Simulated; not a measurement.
# BP (F-43m): modes against uniaxial strain along [001], part 3 of 3

Aim: how do the optical modes of BP (F-43m) shift and split under this strain?

DFT LDA, scalar-relativistic, plane waves, PAW; PAW set soft_1.

So far, mean high-frequency dielectric constant: step 4 (zone-centre response at rest) 9.18; step 6 (strain 4 %) 9.25.

## 8. Modes of this member: uniaxial strain of -4 % along [001]

The zone-centre modes follow for uniaxial strain of -4 % along [001], with the response to a field.

input.yaml reads:

```yaml
crystal:
  lattice:
    - [0.0, 2.2646496333, 2.1554795568]
    - [2.2646496333, 0.0, 2.1554795568]
    - [2.2646496333, 2.2646496333, 0.0]
  atoms:
    - { symbol: B, position: [0.0, 0.0, 0.0] }
    - { symbol: P, position: [0.75, 0.75, 0.75] }
kpoints:
  mp_grid: { grid: [12, 12, 12] }
hamiltonian:
  xc: lda
  pseudopotentials: { kind: paw, paw: { folder: soft_1 }, xc_functional: pbe }
scf:
  occupations: { method: fixed }
output:
  eigenvalues: true
phonons:
  method: dfpt
  dielectric: true
  rigid_motions: translations
```

Started as:

```
dft run input.yaml --threads 4 --pin off --max-ram 10240MiB --backend cpu --events-out ev --progress --plain --runs-dir out
```

Numbers of over 12 decimals in the logs are rounded to 6 here.

Output:

```text
[...]
Crystal: 2 atoms, lattice volume = 22.109 Å³
Basis set: ecut = 420 eV, 427 PW (Γ), exchange–correlation on 48×48×48 points (8 copies of the dense FFT grid, shifted against one another)
Bands: 8, of which v1, the nominal top of the filled ones, is band 4 counted from 1 (3 counted from 0)
Symmetry: 8 space group operations
k-points: 868 of 1728 (irreducible under 1 space group operation, time reversal used)
[...]
optical modes at Γ + LO–TO along q̂ = [1.0000, 0.0000, 0.0000]:
      ω (cm⁻¹)  modes    IR ((D/Å)²/amu)
[...]
optical modes at Γ + LO–TO along q̂ = [0.0000, 1.0000, 0.0000]:
      ω (cm⁻¹)  modes    IR ((D/Å)²/amu)
[...]
838.28      1             1.5614
        846.33      1             1.4091
  optical modes at Γ + LO–TO along q̂ = [0.0000, 0.0000, 1.0000]:
      ω (cm⁻¹)  modes    IR ((D/Å)²/amu)
        837.81      2             2.8183
        848.48      1             1.5614
[key lines of the parts left out:]
SCF converged after 7 iterations
Free energy (F): -876.600515 eV
Fermi energy:    10.112684 eV
```

Wall time 28 s (4 threads of Arm Neoverse V2, shared host); peak memory 0.93 GiB; 1.8 min of CPU time.

Numbers from this step:

```yaml
sum_rule_residual_before_enforcement: 3.30e-4 eV/Å²
miss_of_the_charge_sum_rule: 6.82e-5 e
estimated_error_of_the_dielectric_tensor: 0.02556
estimated_error_of_the_born_charges: 0.005585 e
highest_optical_mode_at_the_zone_centre_no_lo_to_term: 838.3 cm⁻¹
lowest_optical_zone_centre_mode: 837.8 cm⁻¹
mean_high_frequency_dielectric_constant: 9.234
largest_born_charge_third_of_the_trace: -0.7119 e
mean_static_dielectric_constant: 9.435
top_of_the_zone_centre_spectrum_with_the_field: 848.5 cm⁻¹
```

Without the LO-TO term. Patterns of degenerate modes are one choice out of their space. Modes at Γ, with each element's share of the kinetic energy:

| mode | frequency (cm⁻¹) | symmetry | B % | P % |
| --- | --- | --- | --- | --- |
| 1 | 0.0 | acoustic | 26 | 74 |
| 2 | 0.0 | acoustic | 26 | 74 |
| 3 | 0.0 | acoustic | 26 | 74 |
| 4 | 837.8 | E | 74 | 26 |
| 5 | 837.8 | E | 74 | 26 |
| 6 | 838.3 | B2 | 74 | 26 |

Transverse modes. Lines of the infrared spectrum (strongest = 100):

| position (cm⁻¹) | lines merged | relative intensity |
| --- | --- | --- |
| 838 | 2 | 100 |

Without the LO-TO term the lowest optical mode is real, 838 cm⁻¹, and the highest lies at 838.3 cm⁻¹.

## 9. The series together

The members are set side by side, also those not shown above.

Stress is positive in compression; energies are extrapolated to zero smearing, and E0 is that at rest; the axis is the direction of the strain; the edges not held and the atoms are relaxed in each cell. State of the crystal along the series:

| strain (%) | stress along the axis (GPa) | free strain along [100] (%) | free strain along [010] (%) | E - E0 (meV/atom) | gap on mesh (eV) | ε∞ along the axis | ε∞ across the axis, mean | ε0 along the axis | ε0 across the axis, mean | largest Born charge in size, a third of the trace (e) | top mode with the field, highest of q along x, y and z (cm⁻¹) |
| --- | --- | --- | --- | --- | --- | --- | --- | --- | --- | --- | --- |
| -4 | 12.82 | 0.8622 | 0.8622 | 18.45 | 0.3679 | 8.755 | 9.474 | 8.97 | 9.668 | 0.7119 | 848.5 |
| -3 | 9.676 | 0.627 | 0.627 | 10.39 | 0.5654 | 8.851 | 9.389 | 9.053 | 9.576 | 0.6957 | 844.3 |
| -2 | 6.483 | 0.4047 | 0.4047 | 4.622 | 0.7605 | 8.954 | 9.313 | 9.144 | 9.493 | 0.6784 | 839.5 |
| -1 | 3.255 | 0.1953 | 0.1953 | 1.159 | 0.9534 | 9.065 | 9.245 | 9.243 | 9.417 | 0.66 | 834.2 |
| 0 | 6.79e-5 | 0 | 0 | 0 | 1.144 | 9.184 | 9.184 | 9.349 | 9.349 | 0.6403 | 828.2 |
| 1 | -3.269 | -0.1837 | -0.1837 | 1.157 | 1.062 | 9.311 | 9.13 | 9.463 | 9.287 | 0.6196 | 822.8 |
| 2 | -6.543 | -0.3558 | -0.3558 | 4.604 | 0.9827 | 9.445 | 9.082 | 9.583 | 9.231 | 0.5975 | 817 |
| 3 | -9.813 | -0.5159 | -0.5159 | 10.33 | 0.9053 | 9.586 | 9.039 | 9.711 | 9.181 | 0.5746 | 811 |
| 4 | -13.07 | -0.6641 | -0.6641 | 18.32 | 0.8302 | 9.735 | 9.002 | 9.846 | 9.136 | 0.5506 | 804.7 |

Without the LO-TO term; optical modes are counted from below at rest and tracked from member to member by their patterns, and modes that stay within 0.3 cm⁻¹ of each other stand once; labels, where given, are those at rest; the edges not held and the atoms are relaxed in each cell. Optical modes along the series:

| strain (%) | optical mode 1 T2, singlet (cm⁻¹) | optical mode 2 T2, doublet (cm⁻¹) |
| --- | --- | --- |
| -4 | 838.3 | 837.8 |
| -3 | 834.8 | 834.2 |
| -2 | 830.8 | 830.1 |
| -1 | 826.1 | 825.7 |
| 0 | 820.9 | 820.9 |
| 1 | 815.1 | 815.8 |
| 2 | 808.8 | 810.4 |
| 3 | 801.9 | 804.7 |
| 4 | 794.4 | 798.8 |

Value and slope at zero strain of a cubic (a lower polynomial where under five rows exist) through the rows within 2 % of rest. Slopes at rest:

| mode | frequency (cm⁻¹) | shift per percent of strain (cm⁻¹) | shift per GPa of compressive stress (cm⁻¹) |
| --- | --- | --- | --- |
| optical mode 1 T2, singlet | 820.9 | -5.51 | 1.69 |
| optical mode 2 T2, doublet | 820.9 | -4.96 | 1.52 |

## 10. Summary of results

| Property | Result |
| --- | --- |
| members | 9 |
| highest optical mode at the zone centre (no LO-TO term), at rest | 820.9 cm⁻¹ |
| Young’s modulus along [001] | 326 GPa |
| optical mode 1 T2, singlet, shift per percent | -5.51 cm⁻¹ |
| optical mode 2 T2, doublet, shift per percent | -4.96 cm⁻¹ |

The stress changes by 3.26 GPa for each percent, a Young’s modulus of 326 GPa along [001]. For each percent the free edge responds with -0.19 %. The strain lowers the symmetry: the level at 820.9 cm⁻¹ splits, into 838.3 and 837.8 cm⁻¹ at -4 %. The fastest shift in the table of slopes is -5.5 cm⁻¹ for each percent (optical mode 1 T2, singlet), or 1.7 cm⁻¹ for each GPa of compressive stress. For small strain, the measured shift of a line that Raman or infrared light can see, divided by its slope, estimates the stress, if the state of stress is of this kind. For infrared-active modes these slopes hold for the transverse lines; longitudinal ones carry the field and shift otherwise. These are harmonic frequencies at zero temperature: anharmonic shifts, linewidths and thermal expansion are left out. The PAW files were made for PBE; the program adapts parts of them to the functional of the run, but their partial waves stay those of PBE, an approximation that was not tested in this session. Only the zone centre was solved, so an instability at another wavevector cannot show here.

[Logs are printed without paths, hosts, clocks, repeated set-up lines and the standing remarks that a program may print on its own settings, such as how far it seeks lower states.]

[Hosts, paths, dates, database ids (printed as entryN), source tags and the programs' standing remarks are cut or masked in the printed files.]
